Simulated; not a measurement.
## ZnBr2 (model structure): what the settings do to the optical spectrum

Aim: to see which settings the spectrum of ZnBr2 (model structure) depends on, and what each costs. The cell was made here by substitution or stacking, whether or not such a phase is known.

Program: an electronic-structure code. Level of theory: DFT, PBE, plane-wave PAW, default files, scalar-relativistic, independent-particle optical response without local fields. Results are calculated unless marked as measured.

This is a report of a sequence of runs, with most program output left out.

## (1) The structure

The cell holds 3 atoms: 2 Br and 1 Zn. Cell: a = 4.068 Å, b = 4.068 Å, c = 29.665 Å, α = 90.0°, β = 90.0°, γ = 90.0°. All Cl replaced by Br in a single layer of ZnCl2. Vacuum lies along c. The height across the vacuum is the one that the program set for its solve, not the one typed.

## (2) Relaxation

Spectra hang on bond lengths, so the cell is first brought to its minimum.

This step: DFT, PBE, plane-wave PAW, default files, scalar-relativistic, relaxation.

Contents of input.yaml:

```yaml
crystal:
  lattice:
    - [4.06773006, 0.0, 0.0]
    - [0.0, 4.06773006, 0.0]
    - [0.0, 0.0, 18.6675]
  atoms:
    - { symbol: Br, position: [0.5, 0.0, 0.57854864] }
    - { symbol: Br, position: [0.0, 0.5, 0.42145136] }
    - { symbol: Zn, position: [0.0, 0.0, 0.5] }
  periodic: [true, true, false]
kpoints:
  mp_grid: { grid: [7, 7, 1] }
scf:
  occupations: { method: fermi_dirac, width: 0.05 }
hamiltonian:
  xc: pbe
  pseudopotentials: { kind: paw }
output:
  forces: true
  stress: true
relax:
  f_tol: 0.02
  max_steps: 50
  cell: {}
```

On the command line:

```console
$ dft run input.yaml --threads 4 --pin off --max-ram 8192MiB --backend cpu --events-out ev --progress --plain --runs-dir out
```

Elapsed: 8.7 s, on 4 threads of Intel Xeon 6975P-C (Granite Rapids), shared host; peak memory 0.71 GiB.

With the open boundary the program solves in a cell lengthened to 29.7 Å along the normal; volumes below are of that cell.

Relaxation path:

| step | energy less that of the first step (eV) | largest force component (eV/Å) | volume (Å³) |
| --- | --- | --- | --- |
| 1 | 0.0000 | 0.2797 | 490.85 |
| 2 | -0.0312 | 0.0126 | 480.80 |
| 3 | -0.0441 | 0.0812 | 467.99 |
| 4 | -0.0511 | 0.0275 | 453.55 |
| 5 | -0.0512 | 0.0003 | 453.91 |
| 6* | -0.0497 | 0.0003 | 453.91 |

Relaxation steps marked * repeat the geometry before them on a plane-wave basis chosen anew for their cell, so energy and pressure can jump there.

Forces are held to the 8 operations that the run works with; a distortion that breaks them can't arise in this run.

| cell as run | before | after | change |
| --- | --- | --- | --- |
| a (Å) | 4.068 | 3.912 | -3.8 % |
| b (Å) | 4.068 | 3.912 | -3.8 % |

The atoms that moved most (Å, along periodic axes as changes of fractional coordinates times the final cell, across vacuum about the mean position):

| atom | dx | dy | dz | length |
| --- | --- | --- | --- | --- |
| Br1 | 0.000 | 0.000 | 0.015 | 0.015 |
| Br2 | 0.000 | 0.000 | -0.015 | 0.015 |

Final coordinates:

```cif
data_structure
_symmetry_space_group_name_H-M 'P 1'
_symmetry_Int_Tables_number 1
_cell_length_a 3.9116
_cell_length_b 3.9116
_cell_length_c 29.6652
_cell_angle_alpha 90.000
_cell_angle_beta 90.000
_cell_angle_gamma 90.000
_cell_volume 453.91
loop_
_atom_site_label
_atom_site_type_symbol
_atom_site_fract_x
_atom_site_fract_y
_atom_site_fract_z
_atom_site_occupancy
Br1 Br 0.50000 0.00000 0.36458 1
Br2 Br 0.00000 0.50000 0.26469 1
Zn3 Zn 0.00000 0.00000 0.31464 1
```

The relaxation ends with a largest force component of 2.9e-4 eV/Å.

## (3) Spectrum

With the density converged, the vertical transitions are summed over the zone.

This step: DFT, PBE, plane-wave PAW, default files, scalar-relativistic, independent-particle optical response without local fields.

Contents of input.yaml:

```yaml
crystal:
  lattice:
    - [3.9116482286, 0.0, 0.0]
    - [0.0, 3.9116482286, 0.0]
    - [0.0, 0.0, 17.96]
  atoms:
    - { symbol: Br, position: [0.5, 0.0, 0.5824948286] }
    - { symbol: Br, position: [0.0, 0.5, 0.4175051714] }
    - { symbol: Zn, position: [0.0, 0.0, 0.5] }
kpoints:
  mp_grid: { grid: [7, 7, 1] }
scf:
  occupations: { method: fixed }
hamiltonian:
  xc: pbe
  pseudopotentials: { kind: paw }
output:
  optics:
    e_range: [0, 20]
    de: 0.05
    sigma: 0.05
    nscf_kmesh: { grid: [12, 12, 1] }
    bands: { spectra_wanted_up_to: 20 }
```

Elapsed: 20 s, on 4 threads; peak memory 1.3 GiB.

This step gave:

| Item | Value |
| --- | --- |
| static polarisability along x | 1.404 Å |
| onset (0.5 % absorbance, or the direct gap if higher) | 3.436 eV |
| strongest absorbance peak | 9.565 eV |
| peak absorbance | 20.65 % |
| least direct gap on the mesh | 3.436 eV |
| bands summed | 89 |
| spectra valid up to | 27.10 eV |
| program's estimate of the k-sum error in Im epsilon | 0.06 % |
| electrons in the f-sum | 16.67 |

The absorbance of the free sheet, E ∥ x or y has structure finer than the step of the table below, so its rows give means over 0.5 eV, whole bins alone (the curve runs from 0 to 20 eV). Peaks (eV: height): 5.10: 13.6, 6.50: 9.20, 7.05: 10.2, 7.45: 13.7, 7.80: 12.1, 8.45: 14.2, 9.55: 20.5.

Table of absorbance of the free sheet, E ∥ x or y by photon energy; means over each step:

| photon energy (eV) | absorbance of the free sheet, E ∥ x or y (%) |
| --- | --- |
| 3.0 | 0 |
| 3.5 | 0.838 |
| 4.0 | 1.56 |
| 4.5 | 1.37 |
| 5.0 | 7.19 |
| 5.5 | 5.40 |
| 6.0 | 3.85 |
| 6.5 | 6.50 |
| 7.0 | 7.96 |
| 7.5 | 10.4 |
| 8.0 | 8.34 |
| 8.5 | 11.6 |
| 9.0 | 9.24 |
| 9.5 | 15.1 |
| 10.0 | 12.1 |
| 10.5 | 9.81 |
| 11.0 | 6.27 |
| 11.5 | 5.92 |
| 12.0 | 7.73 |
| 12.5 | 6.30 |
| 13.0 | 4.79 |
| 13.5 | 4.72 |
| 14.0 | 3.67 |
| 14.5 | 3.94 |
| 15.0 | 3.74 |
| 15.5 | 3.48 |
| 16.0 | 3.30 |
| 16.5 | 3.63 |
| 17.0 | 3.48 |
| 17.5 | 2.94 |
| 18.0 | 3.24 |
| 18.5 | 3.26 |
| 19.0 | 2.91 |
| 19.5 | 2.99 |

## (4) Scissors of 0.8 eV

The gap is opened by hand; the transitions move up and the static response falls.

input.yaml, as its differences from that of step 3:

```diff
@@ -21,2 +21,3 @@
     sigma: 0.05
+    scissors: 0.8
     nscf_kmesh: { grid: [12, 12, 1] }
```

Elapsed: 20 s, on 4 threads; peak memory 1.3 GiB; 76 s of CPU time.

Read-outs, printed or worked out from the files:

| Quantity | Value |
| --- | --- |
| static polarisability along x | 1.267 Å |
| onset (0.5 % absorbance, or the direct gap if higher) | 4.236 eV |
| strongest absorbance peak | 10.36 eV |
| peak absorbance | 21.95 % |
| least direct gap on the mesh | 4.236 eV |
| bands summed | 84 |
| spectra valid up to | 26.74 eV |
| electrons in the f-sum | 16.53 |

The absorbance of the free sheet has structure finer than the step of the table below, so its rows give means over 1 eV, whole bins alone (the curve runs from 0 to 20 eV). Peaks (eV: height): base run 5.1: 13.6, 6.5: 9.20, 7.0: 10.2, 7.5: 13.7, 7.8: 12.1, 8.4: 14.2, 9.6: 20.5; scissors of 0.8 eV 5.9: 15.4, 7.3: 10.2, 7.8: 11.2, 8.2: 14.9, 8.6: 13.1, 9.2: 15.3, 10.3: 21.8.

The runs together. Absorbance of the free sheet against photon energy; means over each step:

| photon energy (eV) | base run (%) | scissors of 0.8 eV (%) |
| --- | --- | --- |
| 2 | 0 | 0 |
| 3 | 0.0862 | 0 |
| 4 | 1.39 | 0.429 |
| 5 | 5.58 | 1.68 |
| 6 | 4.68 | 7.06 |
| 7 | 8.27 | 5.69 |
| 8 | 9.45 | 9.84 |
| 9 | 10.9 | 10.8 |
| 10 | 13.2 | 12.9 |
| 11 | 6.61 | 12.1 |
| 12 | 7.36 | 6.51 |
| 13 | 4.99 | 7.56 |
| 14 | 3.83 | 5.07 |
| 15 | 3.76 | 4.00 |
| 16 | 3.38 | 3.82 |
| 17 | 3.44 | 3.64 |
| 18 | 3.32 | 3.38 |
| 19 | 2.88 | 3.42 |

The static polarisability goes from 1.40 to 1.27 Å, the least direct gap goes from 3.44 to 4.24 eV, the onset goes from 3.44 to 4.24 eV and the strongest peak goes from 9.56 to 10.4 eV, at about the same cost.

## (5) Functional LDA

Another local or semilocal functional on the same cell shows how much of the result is the choice of functional.

This step: DFT, LDA, plane-wave PAW, default files, scalar-relativistic, independent-particle optical response without local fields.

input.yaml, as its differences from that of step 4:

```diff
@@ -14,3 +14,3 @@
 hamiltonian:
-  xc: pbe
+  xc: lda
   pseudopotentials: { kind: paw }
@@ -21,3 +21,2 @@
     sigma: 0.05
-    scissors: 0.8
     nscf_kmesh: { grid: [12, 12, 1] }
```

The job ended after 20 s (4 threads; peak memory 1.3 GiB).

This step gave:

```
static polarisability along x                         : 1.484 Å
onset (0.5 % absorbance, or the direct gap if higher) : 3.221 eV
strongest absorbance peak                             : 9.446 eV
peak absorbance                                       : 19.52 %
least direct gap on the mesh                          : 3.221 eV
bands summed                                          : 88
spectra valid up to                                   : 26.96 eV
program's estimate of the k-sum error in Im epsilon   : 0.07 %
electrons in the f-sum                                : 16.64
```

The absorbance of the free sheet has structure finer than the step of the table below, so its rows give means over 1 eV, whole bins alone (the curve runs from 0 to 20 eV). Peaks (eV: height): base run 5.1: 13.6, 6.5: 9.20, 7.0: 10.2, 7.5: 13.7, 7.8: 12.1, 8.4: 14.2, 9.6: 20.5; functional LDA 5.0: 14.1, 6.3: 9.09, 6.8: 12.0, 7.3: 12.5, 7.7: 12.5, 8.3: 13.4, 9.4: 19.5.

The runs together. The absorbance of the free sheet by photon energy; means over each step:

| photon energy (eV) | base run (%) | functional LDA (%) |
| --- | --- | --- |
| 2 | 0 | 0 |
| 3 | 0.0862 | 0.379 |
| 4 | 1.39 | 1.40 |
| 5 | 5.58 | 6.20 |
| 6 | 4.68 | 5.13 |
| 7 | 8.27 | 9.09 |
| 8 | 9.45 | 9.93 |
| 9 | 10.9 | 11.9 |
| 10 | 13.2 | 11.3 |
| 11 | 6.61 | 6.08 |
| 12 | 7.36 | 7.10 |
| 13 | 4.99 | 4.57 |
| 14 | 3.83 | 3.65 |
| 15 | 3.76 | 3.58 |
| 16 | 3.38 | 3.18 |
| 17 | 3.44 | 3.35 |
| 18 | 3.32 | 3.23 |
| 19 | 2.88 | 2.93 |

The static polarisability goes from 1.40 to 1.48 Å, the least direct gap goes from 3.44 to 3.22 eV, the onset goes from 3.44 to 3.22 eV and the strongest peak goes from 9.56 to 9.45 eV, at about the same cost.

## (6) Another setting tried

In this try the input is made faulty on purpose, to show what that does.

This step: DFT, PBE, plane-wave PAW, default files, scalar-relativistic, independent-particle optical response without local fields.

input.yaml, as its differences from that of step 5:

```diff
@@ -13,4 +13,5 @@
   occupations: { method: fixed }
+  max_iter: 60
 hamiltonian:
-  xc: lda
+  xc: pbe
   pseudopotentials: { kind: paw }
@@ -23 +24,2 @@
     bands: { spectra_wanted_up_to: 20 }
+    scheme: cold
```

It took 0.02 s on 4 threads; peak memory 0.029 GiB.

The run ended with an error.

The fault put into the input: cold smearing asked as the line shape (output.optics.scheme = "cold").

The base run's input doesn't have this fault.

## (7) Sum at the mesh points, 12×12×1

How good is the plain sum over mesh points?

input.yaml, as its differences from that of step 6:

```diff
@@ -13,3 +13,2 @@
   occupations: { method: fixed }
-  max_iter: 60
 hamiltonian:
@@ -23,3 +22,3 @@
     nscf_kmesh: { grid: [12, 12, 1] }
+    kdotp_interpolation: "off"
     bands: { spectra_wanted_up_to: 20 }
-    scheme: cold
```

Run time: 13 s. Hardware: 4 threads; peak memory 0.98 GiB.

This step gave:

| Property | Result |
| --- | --- |
| static polarisability along x | 1.404 Å |
| least direct gap on the mesh | 3.436 eV |
| bands summed | 89 |
| spectra valid up to | 27.11 eV |
| electrons in the f-sum | 16.67 |

The sum runs over mesh points 0.13 Å⁻¹ apart with no interpolation, so peaks are partly noise of the mesh and static values carry its error.

The absorbance of the free sheet has structure finer than the step of the table below, so its rows give means over 1 eV, whole bins alone (the curve runs from 0 to 20 eV). Peaks (eV: height): base run 5.1: 13.6, 6.5: 9.20, 7.0: 10.2, 7.5: 13.7, 7.8: 12.1, 8.4: 14.2, 9.6: 20.5; sum at the mesh points, 12×12×1 5.1: 14.1, 7.5: 13.9, 7.8: 14.4, 8.4: 15.8, 8.7: 15.6, 9.2: 14.4, 9.6: 21.8.

The runs together. Absorbance of the free sheet against photon energy; means over each step:

| photon energy (eV) | base run (%) | sum at the mesh points, 12×12×1 (%) |
| --- | --- | --- |
| 2 | 0 | 0 |
| 3 | 0.0862 | 0.0931 |
| 4 | 1.39 | 1.44 |
| 5 | 5.58 | 5.71 |
| 6 | 4.68 | 4.40 |
| 7 | 8.27 | 8.19 |
| 8 | 9.45 | 9.43 |
| 9 | 10.9 | 10.7 |
| 10 | 13.2 | 13.0 |
| 11 | 6.61 | 6.84 |
| 12 | 7.36 | 7.16 |
| 13 | 4.99 | 5.13 |
| 14 | 3.83 | 3.74 |
| 15 | 3.76 | 3.80 |
| 16 | 3.38 | 3.40 |
| 17 | 3.44 | 3.40 |
| 18 | 3.32 | 3.29 |
| 19 | 2.88 | 2.86 |

The static polarisability stays at 1.40 Å and the least direct gap stays at 3.44 eV, in 62 % of the base run's time.

## (8) Spin-orbit coupling

Does spin-orbit coupling matter here? It needs spinor wave functions, so it costs several times more.

This step: DFT, PBE, plane-wave PAW, default files, with spin-orbit coupling, independent-particle optical response without local fields.

input.yaml, as its differences from that of step 7:

```diff
@@ -15,3 +15,6 @@
   xc: pbe
-  pseudopotentials: { kind: paw }
+  pseudopotentials: { kind: paw_fr }
+magnetization:
+  noncollinear: true
+  spin_orbit: true
 output:
@@ -22,3 +25,2 @@
     nscf_kmesh: { grid: [12, 12, 1] }
-    kdotp_interpolation: "off"
     bands: { spectra_wanted_up_to: 20 }
```

Elapsed: 2 min, on 4 threads; peak memory 2.8 GiB.

This step gave:

| Item | Value |
| --- | --- |
| static polarisability along x | 1.408 Å |
| onset (0.5 % absorbance, or the direct gap if higher) | 3.311 eV |
| strongest absorbance peak | 9.534 eV |
| peak absorbance | 17.39 % |
| least direct gap on the mesh | 3.296 eV |
| bands summed | 177 |
| spectra valid up to | 26.96 eV |
| program's estimate of the k-sum error in Im epsilon | 0.15 % |
| electrons in the f-sum | 16.66 |

The absorbance of the free sheet has structure finer than the step of the table below, so its rows give means over 0.5 eV, whole bins alone (the curve runs from 0 to 20 eV). Peaks (eV: height): base run 5.10: 13.6, 6.50: 9.20, 7.05: 10.2, 7.45: 13.7, 7.80: 12.1, 8.45: 14.2, 9.55: 20.5; spin-orbit coupling 5.15: 10.3, 7.55: 12.0, 8.50: 12.3, 9.55: 17.3, 12.20: 8.21.

The runs together. Absorbance of the free sheet against photon energy; means over each step:

| photon energy (eV) | base run (%) | spin-orbit coupling (%) |
| --- | --- | --- |
| 2.5 | 0 | 0 |
| 3.0 | 0 | 0.00420 |
| 3.5 | 0.838 | 0.969 |
| 4.0 | 1.56 | 1.56 |
| 4.5 | 1.37 | 1.41 |
| 5.0 | 7.19 | 7.02 |
| 5.5 | 5.40 | 5.59 |
| 6.0 | 3.85 | 4.06 |
| 6.5 | 6.50 | 6.36 |
| 7.0 | 7.96 | 8.14 |
| 7.5 | 10.4 | 10.5 |
| 8.0 | 8.34 | 8.23 |
| 8.5 | 11.6 | 11.2 |
| 9.0 | 9.24 | 9.75 |
| 9.5 | 15.1 | 14.8 |
| 10.0 | 12.1 | 12.2 |
| 10.5 | 9.81 | 9.62 |
| 11.0 | 6.27 | 6.53 |
| 11.5 | 5.92 | 6.09 |
| 12.0 | 7.73 | 7.61 |
| 12.5 | 6.30 | 6.18 |
| 13.0 | 4.79 | 4.90 |
| 13.5 | 4.72 | 4.80 |
| 14.0 | 3.67 | 3.67 |
| 14.5 | 3.94 | 3.92 |
| 15.0 | 3.74 | 3.73 |
| 15.5 | 3.48 | 3.48 |
| 16.0 | 3.30 | 3.36 |
| 16.5 | 3.63 | 3.57 |
| 17.0 | 3.48 | 3.49 |
| 17.5 | 2.94 | 2.99 |
| 18.0 | 3.24 | 3.24 |
| 18.5 | 3.26 | 3.26 |
| 19.0 | 2.91 | 2.89 |
| 19.5 | 2.99 | 3.01 |

The static polarisability goes from 1.40 to 1.41 Å, the least direct gap goes from 3.44 to 3.30 eV, the onset goes from 3.44 to 3.31 eV and the strongest peak goes from 9.56 to 9.53 eV, at 6.0 times the base run's time.

## (9) Runs side by side

Missteps, static runs and runs along another axis are left out of this table.

Times are for 4 threads of Intel Xeon 6975P-C (Granite Rapids), shared host. The runs compared:

| no. | run | static polarisability along x (Å) | least direct gap on the mesh (eV) | time | memory (GiB) |
| --- | --- | --- | --- | --- | --- |
| 1 | spectrum | 1.404 | 3.436 | 20 s | 1.3 |
| 2 | scissors of 0.8 eV | 1.267 | 4.236 | 20 s | 1.3 |
| 3 | functional LDA | 1.484 | 3.221 | 20 s | 1.3 |
| 4 | sum at the mesh points, 12×12×1 (k not converged) | 1.404 | 3.436 | 13 s | 0.98 |
| 5 | spin-orbit coupling | 1.408 | 3.296 | 2 min | 2.8 |

## (10) Outcome

* static polarisability along x: 1.40 Å
* onset (0.5 % absorbance, or the direct gap if higher): 3.44 eV
* strongest absorbance peak: 9.56 eV
* peak absorbance: 20.7 %

**Reading.** The static polarisability, missteps apart, moves most in “scissors of 0.8 eV” (-10 %) and “functional LDA” (+6 %). It changes by under 1 % in “spin-orbit coupling” and “sum at the mesh points, 12×12×1”. In the base run the highest peak of the absorbance is 20.7 % of normally incident light, at 9.56 eV (E ∥ x, up to 20 eV). Across the runs of step 9 the static polarisability along x runs from 1.27 Å (scissors of 0.8 eV) to 1.48 Å (functional LDA), while the wall time spans a factor of 9.7. Excitons and phonon-assisted transitions are missing, and so are local fields; PBE gaps are as a rule too small, which pulls the onset down and the polarisability up. In the base run ε includes the program's bounded estimate of what the bands above those summed add. In the base run the cell is 18.0 Å high, and the in-plane polarisability is (ε − 1) times that height over 4π; a run in another cell uses its own height.

[Logs are printed without paths, hosts, clocks, repeated set-up lines and the standing remarks that a program may print on its own settings, such as how far it seeks lower states.]

[Hosts, paths, dates, database ids (printed as entryN), source tags and the programs' standing remarks are cut or masked in the printed files.]
